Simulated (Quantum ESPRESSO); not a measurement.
# NaI (Fm-3m): a volume series of phonon spectra, part 5 of 9

Wanted: mode Grüneisen parameters of NaI and a free-energy fit over volumes.

Measurements to reproduce:
- volume expansion coefficient 135 1e-6/K near room temperature (given in “Descriptors for thermal expansion in solids”, 2017, arXiv:1701.03966)

Quantum ESPRESSO 7.5; DFT PBE+D3(BJ), scalar-relativistic, plane waves, GBRV ultrasoft pseudopotentials.

So far. Step 4 (Ground state at this cell): On a basis chosen for the relaxed cell the pressure is -0.002 GPa, small enough for phonons. Step 6 (Zone-centre response): The Born charges sum to zero within 0.0096 e; the rest is removed before use. Acoustic frequencies in this log differ from zero by the error of the sum rule, which ph.x does not impose.

### 7. A displaced supercell

One atom (for the harmonic constants) or a pair of atoms (for the cubic ones) is moved by a few hundredths of an ångström; the forces on all atoms give a column of force constants. The threshold is tight because the forces are small.

System of this step: NaI. The structure is orthorhombic, space group Imm2 (No. 44). Conventional cell: a = 9.002 Å, b = 12.730 Å, c = 9.002 Å, α = 90.00°, β = 90.00°, γ = 90.00°. Na has 6 I at 3.17 to 3.20 Å nearest. Na has 6 I at 3.18 Å nearest. Nearest to Na lie 6 I at 3.18 Å. Nearest to I lie 6 Na at 3.18 Å. Farther neighbours and most contacts between anions are not listed.

The input, disp-00001.in:

```
&control
   calculation = 'scf'
   prefix = 'x'
   outdir = './tmp'
   pseudo_dir = './pseudo'
   tprnfor = .true.
   disk_io = 'none'
/
&system
   ibrav = 0
   nat = 16
   ntyp = 2
   ecutwfc = 45.0
   ecutrho = 270.0
   occupations = 'fixed'
   nbnd = 66
   vdw_corr = 'grimme-d3'
   dftd3_version = 4
   dftd3_threebody = .false.
/
&electrons
   conv_thr = 1.0d-11
   mixing_beta = 0.7
   electron_maxstep = 100
/
ATOMIC_SPECIES
 Na     22.9898  Na.upf
 I     126.9045  I.upf
CELL_PARAMETERS angstrom
     0.000000000    6.365104892    6.365104892
     6.365104892    0.000000000    6.365104892
     6.365104892    6.365104892    0.000000000
ATOMIC_POSITIONS crystal
 Na     0.002221823   0.000000000   0.000000000
 Na     0.500000000   0.000000000   0.000000000
 Na     0.000000000   0.500000000   0.000000000
 Na     0.500000000   0.500000000   0.000000000
 Na     0.000000000   0.000000000   0.500000000
 Na     0.500000000   0.000000000   0.500000000
 Na     0.000000000   0.500000000   0.500000000
 Na     0.500000000   0.500000000   0.500000000
 I      0.250000000   0.250000000   0.250000000
 I      0.750000000   0.250000000   0.250000000
 I      0.250000000   0.750000000   0.250000000
 I      0.750000000   0.750000000   0.250000000
 I      0.250000000   0.250000000   0.750000000
 I      0.750000000   0.250000000   0.750000000
 I      0.250000000   0.750000000   0.750000000
 I      0.750000000   0.750000000   0.750000000
K_POINTS automatic
 3 3 3 0 0 0
```

Command:

```console
$ OMP_NUM_THREADS=1 mpirun -n 4 pw.x -nk 4 -in disp-00001.in > disp-00001.out
```

The log of the run:

```text
[banner, memory and clock lines left out]
Program PWSCF v.7.5

     Message from routine setup:
     using ibrav=0 with symmetry is DISCOURAGED, use correct ibrav instead

     G-vector sticks info

     bravais-lattice index     =            0
     lattice parameter (alat)  =      17.0106  a.u.
     unit-cell volume          =    3480.5133 (a.u.)^3
     number of atoms/cell      =           16
     number of atomic types    =            2
     number of electrons       =       128.00
     number of Kohn-Sham states=           66
     kinetic-energy cutoff     =      45.0000  Ry
     charge density cutoff     =     270.0000  Ry
     scf convergence threshold =      1.0E-11
     mixing beta               =       0.7000
     number of iterations used =            8  plain     mixing
     Exchange-correlation= SLA  PW   PBE  PBE
                           (   1   4   3   4   0   0   0)

     celldm(1)=  17.010592  celldm(2)=   0.000000  celldm(3)=   0.000000
     celldm(4)=   0.000000  celldm(5)=   0.000000  celldm(6)=   0.000000

     crystal axes: (cart. coord. in units of alat)
               a(1) = (   0.000000   0.707107   0.707107 )
               a(2) = (   0.707107   0.000000   0.707107 )
               a(3) = (   0.707107   0.707107   0.000000 )

     reciprocal axes: (cart. coord. in units 2 pi/alat)
               b(1) = ( -0.707107  0.707107  0.707107 )
               b(2) = (  0.707107 -0.707107  0.707107 )
               b(3) = (  0.707107  0.707107 -0.707107 )

     PseudoPot. # 1 for Na read from file:
     ./pseudo/Na.upf
     Pseudo is Ultrasoft, Zval =  9.0
     Using radial grid of  819 points,  5 beta functions with:
                l(1) =   0
                l(2) =   0
                l(3) =   1
                l(4) =   1
                l(5) =   2
     Q(r) pseudized with  8 coefficients,  rinner =    1.250   1.250   1.250
                                                       1.250   1.250

     PseudoPot. # 2 for I  read from file:
     ./pseudo/I.upf
     Pseudo is Ultrasoft + core correction, Zval =  7.0
     Using radial grid of  893 points,  6 beta functions with:
                l(1) =   0
                l(2) =   0
                l(3) =   1
                l(4) =   1
                l(5) =   2
                l(6) =   2
     Q(r) pseudized with  8 coefficients,  rinner =    1.500   1.500   1.500
                                                       1.500   1.500

     atomic species   valence    mass     pseudopotential
     Na                9.00    22.98980     Na( 1.00)
     I                 7.00   126.90450     I ( 1.00)

      4 Sym. Ops. (no inversion) found

   Cartesian axes

     site n.     atom                  positions (alat units)
         1        Na     tau(   1) = (   0.0000000   0.0015711   0.0015711  )
         2        Na     tau(   2) = (   0.0000000   0.3535534   0.3535534  )
         3        Na     tau(   3) = (   0.3535534   0.0000000   0.3535534  )
         4        Na     tau(   4) = (   0.3535534   0.3535534   0.7071068  )
         5        Na     tau(   5) = (   0.3535534   0.3535534   0.0000000  )
         6        Na     tau(   6) = (   0.3535534   0.7071068   0.3535534  )
         7        Na     tau(   7) = (   0.7071068   0.3535534   0.3535534  )
         8        Na     tau(   8) = (   0.7071068   0.7071068   0.7071068  )
         9        I      tau(   9) = (   0.3535534   0.3535534   0.3535534  )
        10        I      tau(  10) = (   0.3535534   0.7071068   0.7071068  )
        11        I      tau(  11) = (   0.7071068   0.3535534   0.7071068  )
        12        I      tau(  12) = (   0.7071068   0.7071068   1.0606602  )
        13        I      tau(  13) = (   0.7071068   0.7071068   0.3535534  )
        14        I      tau(  14) = (   0.7071068   1.0606602   0.7071068  )
        15        I      tau(  15) = (   1.0606602   0.7071068   0.7071068  )
        16        I      tau(  16) = (   1.0606602   1.0606602   1.0606602  )

     DFT-D3 Dispersion Correction (no 3-body):
       Reference C6 values for interpolation:

         atom   Coordination number   C6
         Na         0.000          3216.06
         Na         0.968           372.21
         I          0.000           703.93
         I          0.997           717.00

       Values used:

         atom   Coordination number  R0_AB[au]  C6      C8
         Na         6.220            3.504    372.21  48432.19
         Na         6.221            3.504    372.21  48432.19
         Na         6.221            3.504    372.21  48432.19
         Na         6.221            3.504    372.21  48432.19
         Na         6.221            3.504    372.21  48432.19
         Na         6.221            3.504    372.21  48432.19
         Na         6.221            3.504    372.21  48432.19
         Na         6.221            3.504    372.21  48432.19
         I          5.835            3.532    717.00  65856.01
         I          5.835            3.532    717.00  65856.01
         I          5.842            3.532    717.00  65856.01
         I          5.827            3.532    717.00  65856.01
         I          5.842            3.532    717.00  65856.01
         I          5.827            3.532    717.00  65856.01
         I          5.835            3.532    717.00  65856.01
         I          5.835            3.532    717.00  65856.01

         Molecular C6 ( Ry / a.u.^6 ) =    129838.07

     number of k points=     8
                       cart. coord. in units 2pi/alat
        k(    1) = (   0.0000000   0.0000000   0.0000000), wk =   0.0740741
        k(    2) = (   0.2357023   0.2357023  -0.2357023), wk =   0.2962963
        k(    3) = (   0.4714045   0.0000000  -0.0000000), wk =   0.1481481
        k(    4) = (  -0.0000000  -0.4714045   0.4714045), wk =   0.1481481
        k(    5) = (   0.2357023   0.2357023   0.2357023), wk =   0.2962963
        k(    6) = (   0.0000000   0.4714045  -0.0000000), wk =   0.2962963
        k(    7) = (  -0.4714045   0.0000000  -0.4714045), wk =   0.5925926
        k(    8) = (   0.0000000   0.4714045   0.4714045), wk =   0.1481481

     Dense  grid:   260971 G-vectors     FFT dimensions: (  90,  90,  90)

     Smooth grid:   141911 G-vectors     FFT dimensions: (  75,  75,  75)

     Check: negative core charge=   -0.000002

     Initial potential from superposition of free atoms

     starting charge     127.9488, renormalised to     128.0000
     Starting wfcs are   72 randomized atomic wfcs

     per-process dynamical memory:   243.4 Mb

     Self-consistent Calculation

     iteration #  1     ecut=    45.00 Ry     beta= 0.70
     Davidson diagonalization with overlap
     ethr =  1.00E-02,  avg # of iterations =  2.8

     Threshold (ethr) on eigenvalues was too large:
     Diagonalizing with lowered threshold

     Davidson diagonalization with overlap
     ethr =  1.41E-04,  avg # of iterations =  4.2

     total energy              =   -1289.73583983 Ry
     estimated scf accuracy    <       0.15345197 Ry

     iteration #  2     ecut=    45.00 Ry     beta= 0.70
     Davidson diagonalization with overlap
     ethr =  1.20E-04,  avg # of iterations =  2.0

     total energy              =   -1289.77470551 Ry
     estimated scf accuracy    <       0.01528351 Ry

     iteration #  3     ecut=    45.00 Ry     beta= 0.70
     Davidson diagonalization with overlap
     ethr =  1.19E-05,  avg # of iterations =  3.4

     total energy              =   -1289.77737702 Ry
     estimated scf accuracy    <       0.00071627 Ry

     iteration #  4     ecut=    45.00 Ry     beta= 0.70
     Davidson diagonalization with overlap
     ethr =  5.60E-07,  avg # of iterations =  4.9

     total energy              =   -1289.77768596 Ry
     estimated scf accuracy    <       0.00016248 Ry

     iteration #  5     ecut=    45.00 Ry     beta= 0.70
     Davidson diagonalization with overlap
     ethr =  1.27E-07,  avg # of iterations =  3.1

     total energy              =   -1289.77769918 Ry
     estimated scf accuracy    <       0.00002331 Ry

     iteration #  6     ecut=    45.00 Ry     beta= 0.70
     Davidson diagonalization with overlap
     ethr =  1.82E-08,  avg # of iterations =  4.0

     total energy              =   -1289.77771125 Ry
     estimated scf accuracy    <       0.00000487 Ry

     iteration #  7     ecut=    45.00 Ry     beta= 0.70
     Davidson diagonalization with overlap
     ethr =  3.80E-09,  avg # of iterations =  3.5

     total energy              =   -1289.77771249 Ry
     estimated scf accuracy    <       0.00000015 Ry

     iteration #  8     ecut=    45.00 Ry     beta= 0.70
     Davidson diagonalization with overlap
     ethr =  1.17E-10,  avg # of iterations =  6.8

     total energy              =   -1289.77771271 Ry
     estimated scf accuracy    <          3.5E-09 Ry

     iteration #  9     ecut=    45.00 Ry     beta= 0.70
     Davidson diagonalization with overlap
     ethr =  2.77E-12,  avg # of iterations =  4.8

     total energy              =   -1289.77771271 Ry
     estimated scf accuracy    <          2.8E-09 Ry

     iteration # 10     ecut=    45.00 Ry     beta= 0.70
     Davidson diagonalization with overlap
     ethr =  2.21E-12,  avg # of iterations =  2.0

     total energy              =   -1289.77771271 Ry
     estimated scf accuracy    <          2.5E-11 Ry

     iteration # 11     ecut=    45.00 Ry     beta= 0.70
     Davidson diagonalization with overlap
     ethr =  1.00E-13,  avg # of iterations =  4.0

     End of self-consistent calculation

          k = 0.0000 0.0000 0.0000 ( 17837 PWs)   bands (ev):

   -48.3310 -48.3309 -48.3309 -48.3309 -48.3309 -48.3308 -48.3308 -48.3308
   -20.2561 -20.2561 -20.2561 -20.2561 -20.2543 -20.2543 -20.2543 -20.2513
   -20.2513 -20.2513 -20.2513 -20.2513 -20.2513 -20.2495 -20.2495 -20.2495
   -20.2495 -20.2495 -20.2495 -20.2495 -20.2495 -20.2492 -20.2492 -20.2492
    -9.0088  -8.6455  -8.6450  -8.6446  -8.6446  -8.5567  -8.5563  -8.5559
    -0.2186  -0.2185  -0.2184  -0.2184   0.0747   0.0748   0.0749   1.3322
     1.3322   1.3322   1.3323   1.3323   1.3323   1.8320   1.8321   1.8321
     1.8322   1.8322   1.8322   1.8322   1.8322   2.1469   2.1469   2.1470
     5.9266   6.6784

          k = 0.2357 0.2357-0.2357 ( 17730 PWs)   bands (ev):

   -48.3310 -48.3309 -48.3309 -48.3309 -48.3309 -48.3308 -48.3308 -48.3308
   -20.2552 -20.2551 -20.2551 -20.2543 -20.2540 -20.2539 -20.2539 -20.2517
   -20.2516 -20.2516 -20.2509 -20.2509 -20.2509 -20.2508 -20.2504 -20.2504
   -20.2504 -20.2500 -20.2500 -20.2500 -20.2494 -20.2494 -20.2492 -20.2492
    -8.9238  -8.7423  -8.6245  -8.6244  -8.6237  -8.5797  -8.5789  -8.5787
    -0.0054  -0.0054  -0.0053   0.2162   0.2167   0.2168   0.2371   1.0872
     1.0875   1.0879   1.3503   1.4079   1.4081   1.4090   1.4451   1.4451
     1.4452   1.6936   1.6937   1.6937   1.9055   1.9055   2.0624   2.0624
     6.7637   7.2310

          k = 0.4714 0.0000-0.0000 ( 17726 PWs)   bands (ev):

[...]
7.0737   7.2834

          k =-0.0000-0.4714 0.4714 ( 17758 PWs)   bands (ev):

[...]
7.7007   7.7699

          k = 0.2357 0.2357 0.2357 ( 17730 PWs)   bands (ev):

[...]
6.7637   7.2310

          k = 0.0000 0.4714-0.0000 ( 17726 PWs)   bands (ev):

[...]
7.0737   7.2833

          k =-0.4714 0.0000-0.4714 ( 17758 PWs)   bands (ev):

[...]
7.7007   7.7699

          k = 0.0000 0.4714 0.4714 ( 17758 PWs)   bands (ev):

   -48.3309 -48.3309 -48.3309 -48.3309 -48.3309 -48.3308 -48.3308 -48.3308
   -20.2540 -20.2540 -20.2538 -20.2538 -20.2535 -20.2531 -20.2531 -20.2528
   -20.2525 -20.2520 -20.2520 -20.2514 -20.2514 -20.2506 -20.2506 -20.2503
   -20.2502 -20.2502 -20.2502 -20.2500 -20.2500 -20.2499 -20.2499 -20.2492
    -8.8079  -8.7505  -8.7501  -8.6339  -8.6327  -8.5714  -8.5713  -8.5703
     0.2737   0.2755   0.3197   0.3214   0.4402   0.5481   0.5498   0.5657
     0.7747   0.8621   0.8621   1.1416   1.1417   1.4345   1.4346   1.5847
     1.5847   1.5913   1.6221   1.6898   1.6900   1.7330   1.7331   2.0152
     7.7006   7.7699

     highest occupied, lowest unoccupied level (ev):     2.1470    5.9266

!    total energy              =   -1289.77771271 Ry
     estimated scf accuracy    <          1.5E-12 Ry

     The total energy is the sum of the following terms:
     one-electron contribution =    -670.44892138 Ry
     hartree contribution      =     371.50989258 Ry
     xc contribution           =    -502.78485989 Ry
     ewald contribution        =    -487.73997326 Ry
     DFT-D3 Dispersion         =      -0.31385075 Ry

     convergence has been achieved in  11 iterations

     Forces acting on atoms (cartesian axes, Ry/au):

     atom    1 type  1   force =    -0.00000000   -0.00084356   -0.00084356
     atom    2 type  1   force =     0.00000000    0.00014981    0.00014981
     atom    3 type  1   force =     0.00013193   -0.00000398    0.00001794
     atom    4 type  1   force =    -0.00013193    0.00001794   -0.00000398
     atom    5 type  1   force =     0.00013193    0.00001794   -0.00000398
     atom    6 type  1   force =    -0.00013193   -0.00000398    0.00001794
     atom    7 type  1   force =    -0.00000000   -0.00011391   -0.00011391
     atom    8 type  1   force =     0.00000000    0.00013316    0.00013316
     atom    9 type  2   force =    -0.00000010   -0.00000499   -0.00000499
     atom   10 type  2   force =    -0.00000179   -0.00000355   -0.00000355
     atom   11 type  2   force =     0.00000000    0.00034674   -0.00000490
     atom   12 type  2   force =     0.00000000   -0.00000234    0.00032417
     atom   13 type  2   force =     0.00000000   -0.00000490    0.00034674
     atom   14 type  2   force =     0.00000000    0.00032417   -0.00000234
     atom   15 type  2   force =     0.00000179   -0.00000355   -0.00000355
     atom   16 type  2   force =     0.00000010   -0.00000499   -0.00000499

     Total force =     0.001432     Total SCF correction =     0.000001
     Message from routine punch:
     Nothing written, as per user request (disk_io='none')
```

The job ended after 2.5 min (4 MPI ranks of Arm Neoverse V1, shared host; 10 min of CPU time).

At this level the gap is 3.78 eV on the k-mesh of the self-consistent run, which can miss the band edges.

### 8. Forces on a displaced cell

One atom (for the harmonic constants) or a pair of atoms (for the cubic ones) is moved by a few hundredths of an ångström; the forces on all atoms give a column of force constants. The threshold is tight because the forces are small.

disp-00002.in, as its differences from disp-00001.in of step 7:

```diff
@@ -33,3 +33,3 @@
 ATOMIC_POSITIONS crystal
- Na     0.002221823   0.000000000   0.000000000
+ Na     0.000000000   0.000000000   0.000000000
  Na     0.500000000   0.000000000   0.000000000
@@ -41,3 +41,3 @@
  Na     0.500000000   0.500000000   0.500000000
- I      0.250000000   0.250000000   0.250000000
+ I      0.252221823   0.250000000   0.250000000
  I      0.750000000   0.250000000   0.250000000
```

Command:

```console
$ OMP_NUM_THREADS=1 mpirun -n 4 pw.x -nk 4 -in disp-00002.in > disp-00002.out
```

The log of the run:

```text
[banner, memory and clock lines left out]
Program PWSCF v.7.5

     Message from routine setup:
     using ibrav=0 with symmetry is DISCOURAGED, use correct ibrav instead

     G-vector sticks info

     bravais-lattice index     =            0
     lattice parameter (alat)  =      17.0106  a.u.
     unit-cell volume          =    3480.5133 (a.u.)^3
     number of atoms/cell      =           16
     number of atomic types    =            2
     number of electrons       =       128.00
[...]
atom    1 type  1   force =     0.00000053   -0.00000486   -0.00000486
     atom    2 type  1   force =     0.00000153   -0.00000375   -0.00000375
     atom    3 type  1   force =    -0.00000000    0.00032397   -0.00000269
[...]
atom   15 type  2   force =    -0.00000000   -0.00003549   -0.00003549
     atom   16 type  2   force =    -0.00000000    0.00000203    0.00000203

     Total force =     0.001813     Total SCF correction =     0.000001
     Message from routine punch:
     Nothing written, as per user request (disk_io='none')
[key lines of the parts left out:]
!    total energy              =   -1289.77770530 Ry
convergence has been achieved in  11 iterations
```

Run time: 2.6 min. Hardware: 4 MPI ranks; 11 min of CPU time.

(Continued in part 6 of 9.)

[Logs are printed without paths, hosts, clocks, repeated set-up lines and the standing remarks that a program may print on its own settings, such as how far it seeks lower states.]

[Hosts, paths, dates, database ids (printed as entryN), source tags and the programs' standing remarks are cut or masked in the printed files.]

[A step with changed settings may run another functional than the one named; its input shows which.]

[Pressures of single members of a volume series are the stress at the run's cutoff; with an incomplete basis they can lie off −dE/dV of the same runs, and they are not shown converged.]
